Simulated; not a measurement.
**Br_O (−1) in a 80-atom cell of In2O3 (R-3c)**

How does the lattice of In2O3 (R-3c) respond to Br_O at charge −1, and which states lie at the filling edge? The model is a cell of 80 host atoms with 1 O taken out and 1 Br put in.

Program: an electronic-structure code. Level of theory: plane-wave PAW DFT, r2SCAN; relaxation and single points of a defect supercell at fixed charge in a uniform background. Results are calculated unless marked as measured.

## Step 1: The starting structure

The cell holds 80 atoms: 32 In, 47 O and 1 Br. Cell: a = 11.607 Å, b = 11.607 Å, c = 11.607 Å, α = 56.7°, β = 56.7°, γ = 56.7°. It derives from In2O3 (space group R-3c). Nearest the centre at fractional (0.523, 0.375, 0.727): Br55 at 0.00 Å, In74 at 2.13 Å, In53 at 2.13 Å, In12 at 2.26 Å, In11 at 2.26 Å, O6 at 2.83 Å, O37 at 2.83 Å, O38 at 2.95 Å. The cell carries charge −1.

Screening for the image-charge correction: ε∞ = (5.22, 5.22, 4.98), ε0 = (12.14, 12.14, 15.15), computed on the host (DFPT, PBEsol, on the r2SCAN cell), and a cell off the functional's own equilibrium shifts the ionic part.

The cell's shortest repeat is 11.0 Å.

## Step 2: Geometry, r2SCAN

Random displacements of about 0.05 Å break the site symmetry at the start, so that the relaxation can reach a distorted minimum if there is one. Forces are taken at one point at (¼, ¼, ¼). The cell holds 1 electron more than the neutral one, with a uniform background that keeps it neutral on the whole.

qm1.relax/input.yaml reads:

```yaml
crystal:
  lattice:
    - [5.50869548, 3.18044685, 9.70899349]
    - [-5.50869548, 3.18044685, 9.70899349]
    - [0.0, -6.36089361, 9.70899352]
  atoms:
    - { symbol: In, position: [0.32146711, 0.32146711, 0.32146711] }
    - { symbol: In, position: [0.42853289, 0.42853289, 0.42853289] }
    - { symbol: In, position: [0.17853289, 0.17853289, 0.17853289] }
    - { symbol: In, position: [0.07146711, 0.07146711, 0.07146711] }
    - { symbol: O, position: [0.02329444, 0.375, 0.22670556] }
    - { symbol: O, position: [0.375, 0.22670556, 0.02329444] }
    - { symbol: O, position: [0.22670556, 0.02329444, 0.375] }
    - { symbol: O, position: [0.47670556, 0.125, 0.27329444] }
    - { symbol: O, position: [0.27329444, 0.47670556, 0.125] }
    - { symbol: O, position: [0.125, 0.27329444, 0.47670556] }
    - { symbol: In, position: [0.32146711, 0.32146711, 0.82146711] }
    - { symbol: In, position: [0.42853289, 0.42853289, 0.92853289] }
    - { symbol: In, position: [0.17853289, 0.17853289, 0.67853289] }
    - { symbol: In, position: [0.07146711, 0.07146711, 0.57146711] }
    - { symbol: O, position: [0.02329444, 0.375, 0.72670556] }
    - { symbol: O, position: [0.375, 0.22670556, 0.52329444] }
    - { symbol: O, position: [0.22670556, 0.02329444, 0.875] }
    - { symbol: O, position: [0.47670556, 0.125, 0.77329444] }
    - { symbol: O, position: [0.27329444, 0.47670556, 0.625] }
    - { symbol: O, position: [0.125, 0.27329444, 0.97670556] }
    - { symbol: In, position: [0.32146711, 0.82146711, 0.32146711] }
    - { symbol: In, position: [0.42853289, 0.92853289, 0.42853289] }
    - { symbol: In, position: [0.17853289, 0.67853289, 0.17853289] }
    - { symbol: In, position: [0.07146711, 0.57146711, 0.07146711] }
    - { symbol: O, position: [0.02329444, 0.875, 0.22670556] }
    - { symbol: O, position: [0.375, 0.72670556, 0.02329444] }
    - { symbol: O, position: [0.22670556, 0.52329444, 0.375] }
    - { symbol: O, position: [0.47670556, 0.625, 0.27329444] }
    - { symbol: O, position: [0.27329444, 0.97670556, 0.125] }
    - { symbol: O, position: [0.125, 0.77329444, 0.47670556] }
    - { symbol: In, position: [0.32146711, 0.82146711, 0.82146711] }
    - { symbol: In, position: [0.42853289, 0.92853289, 0.92853289] }
    - { symbol: In, position: [0.17853289, 0.67853289, 0.67853289] }
    - { symbol: In, position: [0.07146711, 0.57146711, 0.57146711] }
    - { symbol: O, position: [0.02329444, 0.875, 0.72670556] }
    - { symbol: O, position: [0.375, 0.72670556, 0.52329444] }
    - { symbol: O, position: [0.22670556, 0.52329444, 0.875] }
    - { symbol: O, position: [0.47670556, 0.625, 0.77329444] }
    - { symbol: O, position: [0.27329444, 0.97670556, 0.625] }
    - { symbol: O, position: [0.125, 0.77329444, 0.97670556] }
    - { symbol: In, position: [0.82146711, 0.32146711, 0.32146711] }
    - { symbol: In, position: [0.92853289, 0.42853289, 0.42853289] }
    - { symbol: In, position: [0.67853289, 0.17853289, 0.17853289] }
    - { symbol: In, position: [0.57146711, 0.07146711, 0.07146711] }
    - { symbol: O, position: [0.52329444, 0.375, 0.22670556] }
    - { symbol: O, position: [0.875, 0.22670556, 0.02329444] }
    - { symbol: O, position: [0.72670556, 0.02329444, 0.375] }
    - { symbol: O, position: [0.97670556, 0.125, 0.27329444] }
    - { symbol: O, position: [0.77329444, 0.47670556, 0.125] }
    - { symbol: O, position: [0.625, 0.27329444, 0.47670556] }
    - { symbol: In, position: [0.82146711, 0.32146711, 0.82146711] }
    - { symbol: In, position: [0.92853289, 0.42853289, 0.92853289] }
    - { symbol: In, position: [0.67853289, 0.17853289, 0.67853289] }
    - { symbol: In, position: [0.57146711, 0.07146711, 0.57146711] }
    - { symbol: Br, position: [0.52329444, 0.375, 0.72670556] }
    - { symbol: O, position: [0.875, 0.22670556, 0.52329444] }
    - { symbol: O, position: [0.72670556, 0.02329444, 0.875] }
    - { symbol: O, position: [0.97670556, 0.125, 0.77329444] }
    - { symbol: O, position: [0.77329444, 0.47670556, 0.625] }
    - { symbol: O, position: [0.625, 0.27329444, 0.97670556] }
    - { symbol: In, position: [0.82146711, 0.82146711, 0.32146711] }
    - { symbol: In, position: [0.92853289, 0.92853289, 0.42853289] }
    - { symbol: In, position: [0.67853289, 0.67853289, 0.17853289] }
    - { symbol: In, position: [0.57146711, 0.57146711, 0.07146711] }
    - { symbol: O, position: [0.52329444, 0.875, 0.22670556] }
    - { symbol: O, position: [0.875, 0.72670556, 0.02329444] }
    - { symbol: O, position: [0.72670556, 0.52329444, 0.375] }
    - { symbol: O, position: [0.97670556, 0.625, 0.27329444] }
    - { symbol: O, position: [0.77329444, 0.97670556, 0.125] }
    - { symbol: O, position: [0.625, 0.77329444, 0.47670556] }
    - { symbol: In, position: [0.82146711, 0.82146711, 0.82146711] }
    - { symbol: In, position: [0.92853289, 0.92853289, 0.92853289] }
    - { symbol: In, position: [0.67853289, 0.67853289, 0.67853289] }
    - { symbol: In, position: [0.57146711, 0.57146711, 0.57146711] }
    - { symbol: O, position: [0.52329444, 0.875, 0.72670556] }
    - { symbol: O, position: [0.875, 0.72670556, 0.52329444] }
    - { symbol: O, position: [0.72670556, 0.52329444, 0.875] }
    - { symbol: O, position: [0.97670556, 0.625, 0.77329444] }
    - { symbol: O, position: [0.77329444, 0.97670556, 0.625] }
    - { symbol: O, position: [0.625, 0.77329444, 0.97670556] }
  host:
    repeats: [2, 2, 2]
    atoms:
      - { symbol: In, position: [0.64293421, 0.64293421, 0.64293421] }
      - { symbol: In, position: [0.85706579, 0.85706579, 0.85706579] }
      # ... 8 more atoms of the perfect host
total_charge: -1
basis:
  ecutwfc: 500
  xc_grid: 2
hamiltonian:
  xc: r2scan
  pseudopotentials: { kind: paw, paw: { folder: soft_1 } }
kpoints:
  mp_grid: { grid: [1, 1, 1], shift: [0.25, 0.25, 0.25] }
scf:
  occupations: { method: fixed }
  max_iter: 100
output:
  forces: true
  charged_corrections:
    epsilon: [5.22, 5.22, 4.98]
    static_epsilon: [12.14, 12.14, 15.15]
    defect_position: [0.523294, 0.375, 0.726706]
relax:
  f_tol: 0.02
  max_steps: 80
  random_displacement: { amplitude: 0.05, seed: 5600 }
checkpoint:
  write: "../qm1.relax.run"
  compress: false
  write_wavefunctions: true
  write_every: 100000
```

On the command line:

```
$ dft run input.yaml --threads 4 --pin off --max-ram 15073MiB --backend cpu --events-out ev --progress --plain --runs-dir out
```

Numbers of over 12 decimals in the logs are rounded to 6 here.

What it wrote:

```text
[... repeated set-up lines and file paths are left out, and long positions are rounded to six places ...]
Engine: dft, x86_64-unknown-linux-gnu
Pseudopotentials: kind: paw
Pseudopotential: In, paw, valence charge 13, recommended cutoff 500 eV (meta_gga), soft_1/In.paw
Pseudopotential: O, paw, valence charge 6, recommended cutoff 500 eV (meta_gga), soft_1/O.paw
Pseudopotential: Br, paw, valence charge 7, recommended cutoff 500 eV (meta_gga), soft_1/Br.paw
Functional definition: r2SCAN
  parameter k0 = 0.174
  parameter k1 = 0.065
  parameter a1 = 4.9479
  exchange = r2scan_x(k0 = k0, k1 = k1, a1 = a1)
  correlation = r2scan_c
Crystal: 80 atoms, lattice volume = 1020.616 Å³
Basis set: ecut = 500 eV, 25859 PW (Γ), exchange–correlation on 180×180×180 points (8 copies of the dense FFT grid, shifted against one another)
Bands: 433, of which v1, the nominal top of the filled ones, is band 353 counted from 1 (352 counted from 0)
Symmetry: 1 space group operations
k-points: 1
Non-local potential: In, projectors of the file, l = 0: 2, l = 1: 2, l = 2: 2, l = 3: 1
Non-local potential: O, projectors of the file, l = 0: 2, l = 1: 2, l = 2: 1
Non-local potential: Br, projectors of the file, l = 0: 2, l = 1: 2, l = 2: 2
PAW form: soft (Blöchl's): semilocal exchange-correlation on the pseudo side does not see the compensation charge
PAW frozen core: In, regenerated for the run's functional (the file was generated under x = pbe(κ = 0.804, μ = 0.219515), c = pbe(β = 0.066725))
PAW frozen core: O, regenerated for the run's functional (the file was generated under x = pbe(κ = 0.804, μ = 0.219515), c = pbe(β = 0.066725))
PAW frozen core: Br, regenerated for the run's functional (the file was generated under x = pbe(κ = 0.804, μ = 0.219515), c = pbe(β = 0.066725))
PAW one-centre angular grid: In, 590 points (default); XC on 160 Gauss nodes
PAW one-centre angular grid: O, 302 points (default); XC on 160 Gauss nodes
PAW one-centre angular grid: Br, 302 points (default); XC on 160 Gauss nodes
Initial density: superposition of atomic densities (chi_scale 0.1, normalization cell, long waves kept (reshape's long-wave potential 0.14 eV rms))
Initial wavefunctions: pseudopotential atomic-orbital guess
Functional: x = r2scan, c = r2scan; τ floored in thin density (d = 2e-4 eV/Å³)
SCF iter   1: F=—  HF=-209100.794054 eV  |F-HF|=—  |Δ(HF+E_count)|=         —  Δρ=7.05e-2  dr2=3.79e1  dr2_τ=3.78e0  ethr=3.10e-3  ⟨swp⟩=5.0  Hψ=1490  notcnv=0  defer=75
preconditioner: auto → Resta (q_TF=auto, 2.566 Å⁻¹)  ε∞=4.0  [insulator: Δε(μ)=1.822 eV  Ē_g=17.828 eV  n_scr=294 (ndim 8)  ℏωp=30.9 eV  f_vac=0.000  ε∞_Penn≈4.0]
SCF iter   2: F=—  HF=-209097.246149 eV  |F-HF|=—  |Δ(HF+E_count)|=    3.55e0  Δρ=3.69e-2  dr2=9.26e0  dr2_τ=4.70e-1  ethr=3.10e-3  ⟨swp⟩=4.0  Hψ=830  notcnv=0  defer=75
SCF iter   3: F=—  HF=-209096.887388 eV  |F-HF|=—  |Δ(HF+E_count)|=   3.59e-1  Δρ=7.34e-3  dr2=6.79e-1  dr2_τ=6.21e-2  ethr=1.31e-3  ⟨swp⟩=4.0  Hψ=718  notcnv=0  defer=77
SCF iter   4: F=—  HF=-209096.848693 eV  |F-HF|=—  |Δ(HF+E_count)|=   3.87e-2  Δρ=3.32e-3  dr2=7.56e-2  dr2_τ=1.06e-2  ethr=9.61e-5  ⟨swp⟩=3.0  Hψ=713  notcnv=0  defer=78
SCF iter   5: F=—  HF=-209096.854515 eV  |F-HF|=—  |Δ(HF+E_count)|=   5.82e-3  Δρ=8.94e-4  dr2=7.22e-3  dr2_τ=4.14e-4  ethr=1.07e-5  ⟨swp⟩=3.0  Hψ=714  notcnv=0  defer=78
SCF iter   6: F=—  HF=-209096.858327 eV  |F-HF|=—  |Δ(HF+E_count)|=   3.81e-3  Δρ=6.10e-4  dr2=3.11e-3  dr2_τ=3.42e-4  ethr=1.02e-6  ⟨swp⟩=2.0  Hψ=788  notcnv=0  defer=78
SCF iter   7: F=—  HF=-209096.857695 eV  |F-HF|=—  |Δ(HF+E_count)|=   6.32e-4  Δρ=9.96e-5  dr2=9.34e-5  dr2_τ=8.41e-6  ethr=4.40e-7  ⟨swp⟩=2.0  Hψ=703  notcnv=0  defer=78
SCF iter   8: F=—  HF=-209096.857741 eV  |F-HF|=—  |Δ(HF+E_count)|=   4.58e-5  Δρ=4.54e-5  dr2=1.86e-5  dr2_τ=1.62e-6  ethr=1.32e-8  ⟨swp⟩=2.0  Hψ=710  notcnv=0  defer=78
SCF iter   9: F=-209096.857738 eV  HF=-209096.857739 eV  |F-HF|=8.98e-7  |Δ(HF+E_count)|=   1.90e-6  Δρ=1.66e-5  dr2=2.60e-6  dr2_τ=2.35e-7  ethr=1.42e-9  ⟨swp⟩=4.0  Hψ=1491  notcnv=0
SCF 1 converged in 9 iterations: F = -209096.857738 eV  dr2 = 2.60e-6
  greatest PAW one-centre occupation: 0.990 electrons in one spin orbital (limit 2), on the In atom at site 20 (counted from 0), in its partial waves of l = 2
relax step   1: F+E_penalty+E_count = -209096.85773772 eV  Δ(F+E_penalty+E_count) = +0.000e0 eV  max|allowed force component| = 1.248e1 eV/Å  Δτ_max = 0.0000 Å  (9 SCF iters, dr2 threshold 1.00e-5 eV, accepted)
[... the SCF cycles and remarks between the steps are left out from here to the last step ...]
relax step   2: F+E_penalty+E_count = -209101.97637918 eV  Δ(F+E_penalty+E_count) = -5.119e0 eV  max|allowed force component| = 4.964e0 eV/Å  Δτ_max = 0.1949 Å  (6 SCF iters, dr2 threshold 1.00e-4 eV, accepted)
relax step   3: F+E_penalty+E_count = -209104.32415958 eV  Δ(F+E_penalty+E_count) = -2.348e0 eV  max|allowed force component| = 1.642e0 eV/Å  Δτ_max = 0.2000 Å  (6 SCF iters, dr2 threshold 1.00e-4 eV, accepted)
relax step   4: F+E_penalty+E_count = -209104.69785648 eV  Δ(F+E_penalty+E_count) = -3.737e-1 eV  max|allowed force component| = 7.450e-2 eV/Å  Δτ_max = 0.1520 Å  (6 SCF iters, dr2 threshold 1.00e-4 eV, accepted)
relax step   5: F+E_penalty+E_count = -209104.70023469 eV  Δ(F+E_penalty+E_count) = -2.378e-3 eV  max|allowed force component| = 2.020e-2 eV/Å  Δτ_max = 0.0077 Å  (7 SCF iters, accepted)
SCF iter   1: F=—  HF=-209104.698744 eV  |F-HF|=—  |Δ(HF+E_count)|=         —  Δρ=1.81e-4  dr2=2.09e-4  dr2_τ=1.55e-3  ethr=2.36e-7  ⟨swp⟩=4.0  Hψ=973  notcnv=0  defer=78
SCF iter   2: F=—  HF=-209104.698933 eV  |F-HF|=—  |Δ(HF+E_count)|=   1.89e-4  Δρ=7.67e-5  dr2=3.32e-5  dr2_τ=3.54e-6  ethr=2.95e-8  ⟨swp⟩=2.0  Hψ=824  notcnv=0  defer=71
SCF iter   3: F=—  HF=-209104.700461 eV  |F-HF|=—  |Δ(HF+E_count)|=   1.53e-3  Δρ=2.82e-5  dr2=7.55e-6  dr2_τ=9.33e-7  ethr=4.70e-9  ⟨swp⟩=2.0  Hψ=700  notcnv=0  defer=71
SCF iter   4: F=—  HF=-209104.700462 eV  |F-HF|=—  |Δ(HF+E_count)|=   1.18e-6  Δρ=1.24e-5  dr2=1.50e-6  dr2_τ=1.51e-7  ethr=1.07e-9  ⟨swp⟩=2.0  Hψ=700  notcnv=0  defer=71
SCF iter   5: F=—  HF=-209104.700462 eV  |F-HF|=—  |Δ(HF+E_count)|=   2.23e-7  Δρ=3.33e-6  dr2=1.52e-7  dr2_τ=6.49e-9  ethr=2.13e-10  ⟨swp⟩=2.0  Hψ=700  notcnv=0  defer=71
SCF iter   6: F=-209104.700462 eV  HF=-209104.700462 eV  |F-HF|=1.46e-8  |Δ(HF+E_count)|=   3.46e-9  Δρ=1.78e-6  dr2=2.73e-8  dr2_τ=2.95e-9  ethr=1.42e-11  ⟨swp⟩=4.0  Hψ=1278  notcnv=0
SCF 6 converged in 6 iterations: F = -209104.700462 eV  dr2 = 2.73e-8
relax step   6: F+E_penalty+E_count = -209104.70046221 eV  Δ(F+E_penalty+E_count) = -2.275e-4 eV  max|allowed force component| = 6.248e-4 eV/Å  Δτ_max = 0.0022 Å  (6 SCF iters, accepted)
NSCF: frozen V_eff on 1 k-points
the band table was solved once a step of the walk had ended and its energy, with any forces and stress, was formed, with the checks that follow a solve (1662 applications of the Hamiltonian). They found nothing against the state; [...]
iter 1 solved again at ethr=3.92e-12 eV; its pass at ethr=3.10e-3 eV (dr2=2.77e-8 eV) is discarded
SCF iter   1: F=—  HF=-209104.700462 eV  |F-HF|=—  |Δ(HF+E_count)|=         —  Δρ=1.78e-6  dr2=2.73e-8  dr2_τ=2.95e-9  ethr=3.92e-12  ⟨swp⟩=2.0  Hψ=1554  notcnv=0
SCF iter   2: F=-209104.700462 eV  HF=-209104.700462 eV  |F-HF|=2.62e-10  |Δ(HF+E_count)|=   2.53e-9  Δρ=5.81e-7  dr2=4.24e-9  dr2_τ=7.10e-10  ethr=3.87e-12  ⟨swp⟩=3.0  Hψ=935  notcnv=0
SCF 7 converged in 2 iterations: F = -209104.700462 eV  dr2 = 4.24e-9
NSCF: frozen V_eff on 1 k-points
the band table was solved once a step of the walk had ended and its energy, with any forces and stress, was formed, with the checks that follow a solve (1187 applications of the Hamiltonian). They found nothing against the state; [...]
SCF converged after 2 iterations
Free energy (F): -209104.700462 eV
Harris-Foulkes:  -209104.700462 eV  (|F-HF|=2.62e-10)
Internal energy: -209104.700462 eV  (E = F + TS)
E sigma→0 (E₀):  -209104.700462 eV
Fermi energy:    10.920587 eV
--- Per-component energies (eV) ---
  E_band       = -73.885990
  E_kinetic    = 15212.317491
  E_local      = -45049.731454  (includes V_loc(G=0)·N_el)
  E_nonlocal   = 13063.018871
  E_hartree    = 17810.475445
  E_xc         = -7705.008548
  E_vxc        = -7904.868383  (∫ρ·V_xc dr)
  E_paw        = -145779.293179  (= ΣΔE_a)
  E_vpaw       = -11522.264411  (= ΣTr[D̂ρ^β])
  E_aug_tail   = 0.009086  (compensation charges beyond the density's cutoff)
  E_vtau       = 506.681501  (kinetic-family band-sum trace: ∫τ·v_τ [+ j·A + Jᵃ·Aᵃ] dr)
  E_ewald      = -56685.726336
  E_core_change = 29.238160  (= ΣΔE_core)
  E_smearing   = -0.000000  (= −TS)
  E_closure    = -0.000000  (closes the sum)
  E_deformation_potential = -17.856129  (in the stress; not in F)
  Σ components = -209104.700462   (vs F -209104.700462, Δ=0.00e0)
--- Forces (eV/Å), atoms counted from 1 ---
  atom   1  In    -0.00021163    -0.00007023    -0.00002318
  atom   2  In    -0.00002105     0.00007924    -0.00013026
  [... 3 atoms left out ...]
  atom   6  O     -0.00005435     0.00045461    -0.00025675
  [... 4 atoms left out ...]
  atom  11  In     0.00007708     0.00021750     0.00031041
  atom  12  In     0.00007512     0.00011246    -0.00011420
  [... 5 atoms left out ...]
  atom  18  O     -0.00008168    -0.00019871     0.00035165
  [... 18 atoms left out ...]
  atom  37  O      0.00063330     0.00037125     0.00002227
  atom  38  O      0.00015270    -0.00006814    -0.00042873
  [... 14 atoms left out ...]
  atom  53  In    -0.00027972    -0.00005437    -0.00021773
  [... 1 atom left out ...]
  atom  55  Br    -0.00009455    -0.00019979     0.00012597
  [... 3 atoms left out ...]
  atom  59  O     -0.00027135    -0.00010154    -0.00018579
  [... 14 atoms left out ...]
  atom  74  In    -0.00014813    -0.00036473    -0.00008882
  [... 6 atoms left out ...]
  max |Σ_I F_I| component: 4.69e-4 eV/Å
--- Charged-cell corrections in eV (Makov–Payne, q = -1.000 e, ε = [12.140, 12.140, 15.150]) ---
  F (periodic)     = -209104.700462  (uncorrected; the corrections below are reported, never added to it)
  E_corr1          = +0.158000  (monopole, q²α_M/2ε̄L, of the cell on which ε is isotropic)
  F Makov-Payne    = -209104.542463  (F + E_corr1; no measured alignment; for a localised charge, not one spread in a band: unchecked)
  no potential alignment in this run, which stands beside a crystal: run the host's input off dft write-host-input, and read the two finished runs by dft place-levels (neither reads a slab, a wire or a sheet, whose cell leaves a vacuum)
--- Band table (eV) ---
  k-point 0: bands = ["-9.8505", "-9.6166", "-9.5773", "-9.5507", [... 425 left out ...] "19.8821", "19.9607", "19.9891", "20.0105"]
--- Relaxed structure (6 steps of the walk, 6 accepted, 0 SCFs on fresh bases) ---
  F+E_penalty+E_count = -209104.70046221 eV   max|allowed force component| = 6.248e-4 eV/Å
  atoms:
    - { symbol: In, position: [0.317849, 0.323790, 0.328082] }
    - { symbol: In, position: [0.431905, 0.424743, 0.432533] }
    [... 3 atoms left out ...]
    - { symbol: O, position: [0.371580, 0.230706, 0.021259] }
    [... 4 atoms left out ...]
    - { symbol: In, position: [0.305763, 0.309995, 0.832333] }
    - { symbol: In, position: [0.417872, 0.440576, 0.944436] }
    [... 5 atoms left out ...]
    - { symbol: O, position: [0.478336, 0.121660, 0.771625] }
    [... 18 atoms left out ...]
    - { symbol: O, position: [0.228941, 0.519870, 0.878628] }
    - { symbol: O, position: [0.478578, 0.628915, 0.771870] }
    [... 14 atoms left out ...]
    - { symbol: In, position: [0.708177, 0.133909, 0.667909] }
    [... 1 atom left out ...]
    - { symbol: Br, position: [0.545514, 0.375291, 0.704677] }
    [... 3 atoms left out ...]
    - { symbol: O, position: [0.776388, 0.490166, 0.617663] }
    [... 14 atoms left out ...]
    - { symbol: In, position: [0.582303, 0.616665, 0.542027] }
    [... 6 atoms left out ...]
```

Wall time 1.9 min (4 threads of Intel Xeon 6975P-C (Granite Rapids), shared host); peak memory 3.8 GiB; 7.2 min of CPU time.

Relaxation path:

```
step  energy less that of the first step (eV)  largest force component (eV/Å)
   1                                   0.0000                         12.4768
   2                                  -5.1186                          4.9637
   3                                  -7.4664                          1.6423
   4                                  -7.8401                          0.0745
   5                                  -7.8425                          0.0202
   6                                  -7.8427                          0.0006
```

The atoms that moved most (Å, from the sites as typed, ahead of the random displacement, the mean shift of all atoms taken out):

```
atom      dx      dy      dz  length
In74  -0.186   0.369   0.253   0.485
In53   0.412   0.023  -0.253   0.485
 O70  -0.204   0.096   0.204   0.304
 O79   0.185  -0.129  -0.204   0.304
Br55   0.124   0.215   0.000   0.248
In11  -0.020  -0.152  -0.163   0.224
In12  -0.122  -0.093   0.163   0.224
In71   0.130  -0.089  -0.029   0.160
```

The largest force component ends at 0.0006 eV/Å, within the tolerance of 0.02 eV/Å. The energy fell by 7.84 eV, counted from the randomly displaced start.

Neighbours of Br55 at the end:

```
atom  distance (Å)
In74         2.492
In53         2.492
In11         2.658
In12         2.658
 O37         3.031
  O6         3.031
 O18         3.037
 O38         3.037
 O50         3.074
 O59         3.074
```

(Continued in part 2 of 2.)

[Logs are printed without paths, hosts, clocks, repeated set-up lines and the standing remarks that a program may print on its own settings, such as how far it seeks lower states.]

[Hosts, paths, dates, database ids (printed as entryN), source tags and the programs' standing remarks are cut or masked in the printed files.]

[A defect's name tells the site on which it was built; relaxed atoms can leave that site.]

[For some hosts the program warned that the k-mesh of the response run may be too coarse for force constants and the static dielectric constant; such warnings are not shown here.]
